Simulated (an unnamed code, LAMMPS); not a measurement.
# Amorphous poly(propylene oxide) (as short chains C35O12H72) at 300 K (238 atoms): cost and accuracy of settings

One fixed geometry of amorphous poly(propylene oxide) (as short chains C35O12H72) at 300 K (238 atoms) is solved on a ladder of settings. A setting counts as converged where the r.m.s. difference of forces stays under 1 % of the r.m.s. force.

Method: Kohn-Sham DFT, PBE+D4, PAW (set soft_2), plane waves, in the unnamed code.

Report form: the programs' logs are mostly left out.

### Step 1. Set-up

The cell holds 238 atoms: 70 C, 24 O and 144 H. Cell: a = 13.152 Å, b = 13.152 Å, c = 13.152 Å, α = 90.0°, β = 90.0°, γ = 90.0°. 2 poly(propylene oxide) chains of 11 units with methyl end groups placed at random, at 1 g/cm³; overlaps pushed apart, then 20 ps at 800 K with MMFF94 bonds, angles, torsions, charges and radii (Halgren, J. Comput. Chem. 17, 490 (1996)) in harmonic and 12-6 forms. Snapshot after 30 ps at 300 K and fixed volume.

What the set-up can't give: The network of contacts between molecules at the start is that of the classical potential that made the cell, and needn't be the one that DFT or experiment would give. The density was typed from a rule of thumb and may lie off the real one at this temperature. Only the Γ point is sampled in the main run, in a cell whose shortest periodic width is 13 Å.

### Step 2. How the cell was made

A classical potential supplies the starting structure, since it reaches far longer times than DFT.

This step: classical MD, MMFF94 bonds, angles, torsions, charges and radii (Halgren, J. Comput. Chem. 17, 490 (1996)) in harmonic and 12-6 forms; charges of ions scaled by 0.8 (LAMMPS 22 Jul 2025 - Update 4).

Contents of in.lmp:

```
# amorphous poly(propylene oxide)
units real
atom_style full
boundary p p p
bond_style harmonic
angle_style harmonic
dihedral_style opls
improper_style harmonic
special_bonds lj 0 0 0.5 coul 0 0 0.75
read_data data.lmp
neigh_modify delay 0 every 1 check yes one 4000
comm_modify cutoff 12.0
timestep 0.5
thermo_style custom step time temp pe press density
thermo_modify norm yes
# push overlapping molecules apart
pair_style soft 2.6
pair_coeff * * 0.0
variable a equal ramp(1,60)
fix ad all adapt 1 pair soft a * * v_a
velocity all create 800 865062 mom yes dist gaussian
fix lim all nve/limit 0.03
fix lan all langevin 800 800 50 865063 zero yes
thermo 1000
run 3000 post no
unfix ad
pair_style lj/cut/coul/long 9.0
pair_modify mix arithmetic tail yes
pair_coeff 1 1 0.0678 3.3680   # C
pair_coeff 2 2 0.0763 3.0430   # O
pair_coeff 3 3 0.0216 2.5400   # H
kspace_style pppm 1.0e-4
thermo 100
minimize 1e-5 1e-3 300 3000
# [... 15 lines left out ...]
compute msd all msd com yes
thermo 7500
fix md all nvt temp 300 300 100
run 30000 post no
print "== T300: mean square displacement over the hold $(c_msd[4]:%.2f) A^2"
unfix md
uncompute msd
write_dump all custom T300.dump id type xs ys zs modify sort id
```

Command:

```bash
lmp -in in.lmp -log none -nocite
```

The input also reads data.lmp (atoms, bonds and types; not printed here).

### Step 3. Plane-wave single point

This run is the reference for what follows, at a cutoff of 420 eV.

Contents of input.yaml:

```yaml
crystal:
  lattice:
    - [13.15162, 0.0, 0.0]
    - [0.0, 13.15162, 0.0]
    - [0.0, 0.0, 13.15162]
  atoms:
    - { symbol: C, position: [0.62157, 0.9022, 0.15631] }
    - { symbol: O, position: [0.66088, 0.80306, 0.17122] }
    - { symbol: C, position: [0.71021, 0.7667, 0.0824] }
    - { symbol: C, position: [0.78129, 0.67177, 0.10068] }
    - { symbol: C, position: [0.87498, 0.7101, 0.1643] }
    - { symbol: O, position: [0.82166, 0.63139, 0.00381] }
    - { symbol: C, position: [0.87628, 0.53592, 0.02475] }
    - { symbol: C, position: [0.87689, 0.48383, 0.92222] }
    - { symbol: C, position: [0.9338, 0.54819, 0.84637] }
    - { symbol: O, position: [0.93113, 0.38548, 0.92231] }
    - { symbol: C, position: [0.87208, 0.30913, 0.9636] }
    - { symbol: C, position: [0.93305, 0.21433, 0.96213] }
    - { symbol: C, position: [0.02131, 0.22236, 0.03618] }
    - { symbol: O, position: [0.86294, 0.12932, 0.9914] }
    - { symbol: C, position: [0.90024, 0.03195, 0.96175] }
    - { symbol: C, position: [0.85005, 0.98608, 0.87229] }
    - { symbol: C, position: [0.73453, 0.01588, 0.86314] }
    - { symbol: O, position: [0.86555, 0.88062, 0.87082] }
    - { symbol: C, position: [0.97078, 0.85097, 0.85099] }
    - { symbol: C, position: [0.01186, 0.87253, 0.74339] }
    - { symbol: C, position: [0.10871, 0.81117, 0.72502] }
    - { symbol: O, position: [0.02577, 0.97645, 0.73406] }
    - { symbol: C, position: [0.05353, 0.00622, 0.63131] }
    - { symbol: C, position: [0.08758, 0.11676, 0.63475] }
    - { symbol: C, position: [0.15941, 0.13409, 0.72163] }
    - { symbol: O, position: [0.99732, 0.17689, 0.64112] }
    - { symbol: C, position: [0.0197, 0.28532, 0.63218] }
    - { symbol: C, position: [0.92574, 0.34569, 0.61054] }
    - { symbol: C, position: [0.83265, 0.31905, 0.67854] }
    - { symbol: O, position: [0.89572, 0.34177, 0.50422] }
    - { symbol: C, position: [0.81786, 0.41078, 0.47614] }
    - { symbol: C, position: [0.78878, 0.38731, 0.3632] }
    [... 200 atom lines left out ...]
    - { symbol: H, position: [0.40605, 0.18302, 0.36939] }
    - { symbol: H, position: [0.47398, 0.14513, 0.47919] }
    - { symbol: H, position: [0.37278, 0.22364, 0.49591] }
    - { symbol: H, position: [0.35368, 0.98769, 0.6923] }
    - { symbol: H, position: [0.41856, 0.95892, 0.57368] }
    - { symbol: H, position: [0.44169, 0.07002, 0.6303] }
kpoints:
  mp_grid: { grid: [1, 1, 1] }
hamiltonian:
  xc: pbe
  dispersion: d4
scf:
  occupations: { method: fixed }
output:
  forces: true
  stress: true
  populations: true
  dos:
    method: { smearing: { sigma: 0.08 } }
    de: 0.1
    projected: { site_lists: { C: [C], H: [H], O: [O] } }
  eigenvalues: true
  write_density: true
  write_potential: true
  volumetric_format: npy
  elf: true
```

Command:

```bash
dft run input.yaml --threads 4 --pin off --max-ram 8192MiB --backend cpu --events-out ev --progress --plain --runs-dir out
```

The job ended after 52 s (4 threads of Arm Neoverse V2, shared host; peak memory 3.2 GiB).

The program notes that the exchange-correlation potential is rough where the density is thin.

Read from the output:

```
free energy                                      : -33477.2237 eV
free energy per atom                             : -140.6606 eV/atom
SCF cycles                                       : 10
pressure                                         : 1.907 GPa
r.m.s. force component                           : 0.8679 eV/Å
longest force                                    : 4.621 eV/Å
Fermi energy                                     : -0.4204 eV
gap (highest filled to lowest empty level) : 4.406 eV
spilling of the projection                       : 0.01259
```

The r.m.s. force component of 0.87 eV/Å and the pressure of 1.9 GPa set the scale for the differences below.

### Step 4. Cutoff 500 eV

A higher cutoff tests whether the basis of the reference is converged. It goes from 420 to 500 eV.

input.yaml: that of step 3 with these lines changed.

```diff
@@ -23,5 +23,3 @@
   eigenvalues: true
-  write_density: true
-  write_potential: true
-  volumetric_format: npy
-  elf: true
+basis:
+  ecutwfc: "500 eV"
```

Elapsed: 61 s, on 4 threads; peak memory 4 GiB; 4 min of CPU time.

Forces differ from the reference by 4.9 meV/Å r.m.s., 0.57 % of their size, within a tolerance of 1 %; the energy by -2.8 meV/atom.

### Step 5. RPW86 exchange with PBE correlation+rVV10

The model changes to rPW86 exchange with PBE correlation+rVV10: the semilocal functional is swapped along with the treatment of dispersion, so the differences belong to both.

This step: Kohn-Sham DFT, rPW86 exchange with PBE correlation+rVV10, PAW (set soft_2), plane waves (unnamed code).

input.yaml: that of step 4 with these lines changed.

```diff
@@ -10,4 +10,4 @@
 hamiltonian:
-  xc: pbe
-  dispersion: d4
+  xc: { exchange: rpw86, correlation: pbe }
+  dispersion: rvv10
 scf:
@@ -23,3 +23 @@
   eigenvalues: true
-basis:
-  ecutwfc: "500 eV"
```

Run time: 67 s. Hardware: 4 threads; peak memory 3.8 GiB; 4.3 min of CPU time.

Keys that differ from the reference: hamiltonian.dispersion = "rvv10", hamiltonian.xc removed, hamiltonian.xc.correlation = "pbe" and hamiltonian.xc.exchange = "rpw86".

Forces differ from the reference by 99 meV/Å r.m.s., 11 % of their size; the pressure by +0.54 GPa and the gap by -0.29 eV.

### Step 6. Charge -1 (smearing 0.025 eV, spin polarised)

One electron is added with the atoms held, which probes the frontier levels; spin is allowed. Besides, the occupations change to fermi-dirac smearing of 0.025 eV.

This step: Kohn-Sham DFT, PBE+D4, PAW (set soft_2), plane waves (unnamed code).

input.yaml, the sections that differ from step 5:

```yaml
total_charge: -1
hamiltonian:
  xc: pbe
  dispersion: d4
scf:
  occupations: { method: fermi_dirac, width: 0.025 }
  lower_state_search: "off"
output:
  forces: true
  stress: true
  populations: intrinsic
  dos:
    method: { smearing: { sigma: 0.08 } }
    de: 0.1
    projected: { site_lists: { C: [C], H: [H], O: [O] } }
  eigenvalues: true
  write_density: true
  write_potential: true
  volumetric_format: npy
magnetization:
  spin_polarized: true
# crystal, kpoints: as in step 5
```

It took 77 s on 4 threads; peak memory 5.1 GiB.

The program notes that spin was on with no starting moments.

Keys that differ from the reference: magnetization.spin_polarized = true, scf.lower_state_search = "off", scf.occupations.method = "fermi_dirac", scf.occupations.width = 0.025 and total_charge = -1.

Forces differ from the reference by 22 meV/Å r.m.s., 2.6 % of their size. It took 77 s and 16 cycles; the reference's time can't be set against it, since the two runs asked for unlike analyses. The charged cell sits on a uniform background, and 2 levels, counted over both spins, are partly filled, with a moment of 0.00 μB; smearing, self-interaction or a start without moments can each leave the charge so.

The run gave:

| Quantity | Value |
| --- | --- |
| free energy | -33473.3367 eV |
| free energy per atom | -140.6443 eV/atom |
| SCF cycles | 16 |
| pressure | 1.892 GPa |
| r.m.s. force component | 0.8681 eV/Å |
| longest force | 4.607 eV/Å |
| Fermi energy | 4.023 eV |
| levels partly filled by over 2 per cent | 2 |

Length of the force by element:

```
element  coordination  atoms  mean length of the force (eV/Å)  spread  least  most
      C           all     70                             1.81   0.868  0.203  4.61
      H           all    144                            0.993   0.590  0.149  2.78
      O           all     24                             1.43   0.784  0.530  3.90
```

Intrinsic-atomic-orbital charges by element:

```
element  coordination  atoms  mean charge (e)  spread   least    most
      C           all     70           -0.209   0.245  -0.580  0.0793
      H           all    144            0.162   0.017   0.107   0.204
      O           all     24           -0.404  0.0107  -0.424  -0.388
```

Density of states as counts of states in windows of 1 eV (from the Fermi level), total and the larger projections:

```
from (eV)  to (eV)  total up  total down   C p   H s   O p   C s
      -18      -17       7.4         7.4   2.2   3.1   0.7   7.5
      -17      -16      13.1        13.1   4.4   7.1   2.1  11.3
      -16      -15      11.8        11.8   4.3   6.3   1.7   9.9
      -15      -14       4.1         4.1   2.0   2.0   1.2   2.4
      -14      -13      16.3        16.3  10.1   8.2   4.6   7.7
      -13      -12       7.2         7.2   6.8   2.9   2.6   1.4
      -12      -11      22.1        22.1  25.1   7.6   9.1   1.2
      -11      -10      25.6        25.6  28.8   9.4  10.8   1.1
      -10       -9      25.4        25.4  29.7  12.2   7.1   0.7
       -9       -8      35.6        35.6  40.3  20.8   8.0   0.5
       -8       -7      31.9        31.9  33.0  17.5  11.4   0.5
       -7       -6      19.5        19.5  14.1   7.5  15.0   0.3
       -6       -5      13.6        13.6   4.6   4.0  17.9   0.3
       -5       -4      11.8        11.8   3.4   3.1  16.5   0.2
       -4       -1       0.0         0.0   0.0   0.0   0.0   0.0
       -1        0       0.7         0.7   0.1   0.5   0.0   0.3
        0        1      12.0        12.0   4.0   8.3   0.5   3.2
        1        2      22.8        22.8  10.7  13.1   1.6   4.3
        2        3      29.6        29.6  14.0  15.8   2.4   4.5
        3        4      32.2        32.2  15.6  16.1   2.9   4.7
        4        5      33.4        33.4  17.8  14.5   3.5   4.4
```

The curve was stored every 0.100 eV, coarse against its broadening of 0.08 eV, so these counts are rough.

Between -26 and -18 eV lie 77 more states.

The levels nearest the highest filled one (over half full), pooled over k-points and spins:

```
level less the highest filled one (eV)  occupation
                               -0.0558           1
                               -0.0558           1
                                -0.027           1
                                -0.027           1
                                     0           1
                                     0           1
                                  4.50         0.5
                                  4.50         0.5
                                  4.71           0
                                  4.71           0
                                  4.73           0
                                  4.73           0
```

Electrostatic potential energy in the ac plane at fractional y = 0.068, with atoms of O and C and H within 0.2 Å of it. With pseudopotentials it is smooth inside the atoms' cores, unlike the true potential.

Ten even steps from '0' (-30 eV) to '9' (6 eV), each cell a mean:
```
79999999998862279999999999999999710066
69999999998877899999999999988899864575
99999999998668999999999999832689888999
99999999998779999999999999854789889999
99999999899999999999999999998999988999
99999883079999999999999999999999999999
99988875589999999999999999999999999999
98656888999999888789999999999999999999
87423789999877552179999999999999999999
98767899994114667689999658899999999999
99999999992002889999998227898889999999
99999999997302689999999888987325899999
99999988887100189999999999883000679999
99999953313411589999999998422214118999
99999975100688899999999996000788879999
99999998612799999999999998534789999999
99999999843899999999999999864589999999
99999999999999999999999889976128999999
99999999999999999999997369998448999999
99999999999999999999998789999999999999
99999999999999999999999999999999999999
99999999999999999999999999999999999999
99999999999973369999999999999999999999
99999999998820019999999999999999755689
```
Columns run along a (13.2 Å; values clipped at the 3rd and 97th percentile), rows up along c (13.2 Å). Atoms in or near the plane, at fractional coordinates: O at (0.71, 0.39), C at (0.78, 0.46), H at (0.21, 0.75), H at (0.78, 0.24), H at (0.86, 0.43), H at (0.62, 0.56), O at (0.36, 0.01), C at (0.33, 0.46), O at (0.30, 0.56), H at (0.25, 0.32), H at (0.44, 0.63).

Valence density in the ac plane at fractional y = 0.068, with atoms of O and C and H within 0.2 Å of it. It is the smooth field of the valence electrons, not physical close to the nuclei.

Ten steps, logarithmic in the rise over the least value, from '0' (0.0 e/Å³) to '9' (6.3 e/Å³), each cell a mean:
```
42100111222457763100000000111123566655
42100011122444431100000001344323455555
11000000113453210000000012466543333322
00000111112332100000000012456533333211
11111223221111000000000001233322333211
12222346642100100000000000111111122111
22233456532111111110000000000000000011
24555433211122344421000010000000000011
35676421123454556642011222110111000012
34555321247987555431113554321221100012
22223211247997432211023665433443210011
00011111135776432111112443335665321000
00000123445677643211101122346777642100
00001256666666542110001125787666663100
00001246676543221100000136998543432100
00000123576431100000000124676432110000
00000112355320000000001112355542100000
00000000122100000000012333345763200000
00000000000000000100123553234553100000
00000000000000011111112332111111000000
00000000000011111110001111000000000000
00000000001123321100000000000000111000
11110000011358863100000000000012333211
21101011112479984201000000000113566432
```
Columns run along a (13.2 Å), rows up along c (13.2 Å). Atoms in or near the plane, at fractional coordinates: O at (0.71, 0.39), C at (0.78, 0.46), H at (0.21, 0.75), H at (0.78, 0.24), H at (0.86, 0.43), H at (0.62, 0.56), O at (0.36, 0.01), C at (0.33, 0.46), O at (0.30, 0.56), H at (0.25, 0.32), H at (0.44, 0.63).

### Step 7. K-mesh 2×2×2

Large cells are often run on few k-points; this run checks whether the reference had enough.

input.yaml, the sections that differ from step 6:

```yaml
kpoints:
  mp_grid: { grid: [2, 2, 2] }
scf:
  occupations: { method: fixed }
output:
  forces: true
  stress: true
  populations: intrinsic
  dos:
    method: { smearing: { sigma: 0.08 } }
    de: 0.1
    projected: { site_lists: { C: [C], H: [H], O: [O] } }
  eigenvalues: true
# crystal, hamiltonian: as in step 6
# total_charge: removed
# magnetization: removed
```

It took 12 min on 4 threads; peak memory 7 GiB.

The program notes that it cut back its work space to fit the memory limit.

Forces differ from the reference by 0.63 meV/Å r.m.s., 0.072 % of their size, well within a tolerance of 1 %; the energy by -0.11 meV/atom and the gap by -0.0064 eV. It took 12 min and 10 cycles; the reference's time can't be set against it, since the two runs asked for unlike analyses.

### Step 8. A changed input

A doubtful change is made on purpose, to see how the program answers.

This step: Kohn-Sham DFT, PBE+D4+U, PAW (set soft_2), plane waves (unnamed code).

Contents of input.yaml:

```yaml
crystal:
  lattice:
    - [13.15162, 0.0, 0.0]
    - [0.0, 13.15162, 0.0]
    - [0.0, 0.0, 13.15162]
  atoms:
    [... the 238 atom lines of step 3 ...]
kpoints:
  mp_grid: { grid: [1, 1, 1] }
hamiltonian:
  xc: pbe
  dispersion: d4
  hubbard: { sites: [{ species: C, l: p, u_eff: 20.0 }] }
scf:
  occupations: { method: fixed }
  max_iter: 75
output:
  forces: true
```

Elapsed: 46 s, on 4 threads; peak memory 3.2 GiB; 3 min of CPU time.

The run converged on the changed input; its numbers don't describe the system as set up.

The fault in the input: an enormous U (hamiltonian.hubbard.sites = [{"species": "C", "l": "p", "u_eff": 20.0}]). The fix is to take out hamiltonian.hubbard.sites.

How far it lies from the reference, the plane-wave single point:

| Item | Value |
| --- | --- |
| r.m.s. difference of force components | 512.1 meV/Å |
| longest difference of force vectors | 2094 meV/Å |
| force difference over r.m.s. force | 59.01 % |

### Step 9. Changed: basis.ecutwfc = "500 eV"

Changed here: basis.ecutwfc = "500 eV".

This step: Kohn-Sham DFT, PBE+D4, PAW (set soft_2), plane waves (unnamed code).

input.yaml, the sections that differ from step 8:

```yaml
hamiltonian:
  xc: pbe
  dispersion: d4
scf:
  occupations: { method: fixed }
output:
  forces: true
  stress: true
  populations: true
  dos:
    method: { smearing: { sigma: 0.15 } }
    de: 0.1
    projected: { site_lists: { C: [C], H: [H], O: [O] } }
  eigenvalues: true
basis:
  ecutwfc: "500 eV"
# crystal, kpoints: as in step 8
```

It took 60 s on 4 threads; peak memory 4 GiB.

Forces differ from the reference by 4.9 meV/Å r.m.s., 0.57 % of their size, within a tolerance of 1 %; the energy by -2.8 meV/atom.

(Continued in part 2 of 2.)

[Logs are printed without paths, hosts, clocks, repeated set-up lines and the standing remarks that a program may print on its own settings, such as how far it seeks lower states.]

[Hosts, paths, dates, database ids (printed as entryN), source tags and the programs' standing remarks are cut or masked in the printed files.]

[The MMFF94 radii named for the starting cell were scaled by 0.96; in molecules described by MMFF94, hydrogen bound to N, O or S took a small fixed 12-6 site in their place.]
